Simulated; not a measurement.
Records of electronic-structure calculations.

```json
{"subject": "K2LiAlF6: spectral function in the small cell's zone", "lattice_ang": [[0.0, 3.921, 3.921], [3.921, 0.0, 3.921], [3.921, 3.921, 0.0]], "atoms": [["K", 0.75, 0.75, 0.75], ["K", 0.25, 0.25, 0.25], ["Al", 0.0, 0.0, 0.0], ["F", 0.7689, 0.7689, 0.2311], ["F", 0.2311, 0.2311, 0.7689], ["F", 0.7689, 0.2311, 0.7689], ["F", 0.2311, 0.7689, 0.7689], ["F", 0.2311, 0.7689, 0.2311], ["F", 0.7689, 0.2311, 0.2311], ["Li", 0.5, 0.5, 0.5]], "method": "DFT, r2SCAN, plane-wave PAW, default files, scalar-relativistic", "program": "unnamed code", "settings_of_one_run": "cutoff 500 eV, 6×6×6 k-mesh, Fermi-Dirac occupations, smearing width 0.02 eV, photon energies (21.2, 150, 1486.7, 2150, 8047.8) eV, gaussian fwhm 0.45 eV, lorentzian fwhm at zero 0.2 eV, lorentzian slope 0.08 eV per eV, sample temperature 300 K, light unpolarised, analyser angle 60 deg from the beam (unpolarised) or the polarisation (linear), emission gaussian fwhm 0.3 eV, DOS k mesh 8×8×8, DOS method tetrahedron, spectral half width 0.2 eV, supercell matrix ([0, 1, 1], [1, 0, 1], [1, 1, 0]), primitive lattice ([3.921, 0.0, 0.0], [0.0, 3.921, 0.0], [0.0, 0.0, 3.921]) Å, paw", "cost": "2 runs, 1.9 min in all on 2 threads of Arm Neoverse V1, shared host (the runs of this entry)", "notes": "Semilocal Kohn–Sham gaps are too small.", "results": {"least_gap_of_the_main_run_on_its_meshes_and_path": "8.83 eV", "valence_top_among_the_solved_points": "0.00 eV, weight 0.91 at (0.50, 0.50, 0.50) of the small cell's zone", "conduction_bottom_among_the_solved_points": "8.83 eV, weight 0.95 at (0.00, 0.00, 0.00) of the small cell's zone", "weight_of_the_stored_levels_near_the_edges_6_ev_each_way_at_most_held_by_levels_of_under_half_a_state": "16 %, in 7.6 levels a point", "strongest_listed_peak_within_13_ev_of_the_zero_at_1486p7_ev": "9.1 eV binding, mostly K 3p", "strongest_listed_peak_within_13_ev_of_the_zero_at_21p2_ev": "0.7 eV binding, mostly F 2p"}}
```

[Logs are printed without paths, hosts, clocks, repeated set-up lines and the standing remarks that a program may print on its own settings, such as how far it seeks lower states.]

[Hosts, paths, dates, database ids (printed as entryN), source tags and the programs' standing remarks are cut or masked in the printed files.]

[Maps of the electrostatic potential energy from the program leave out the sawtooth potential of an applied field or a dipole correction, so their vacuum need not be flat; work functions include it.]
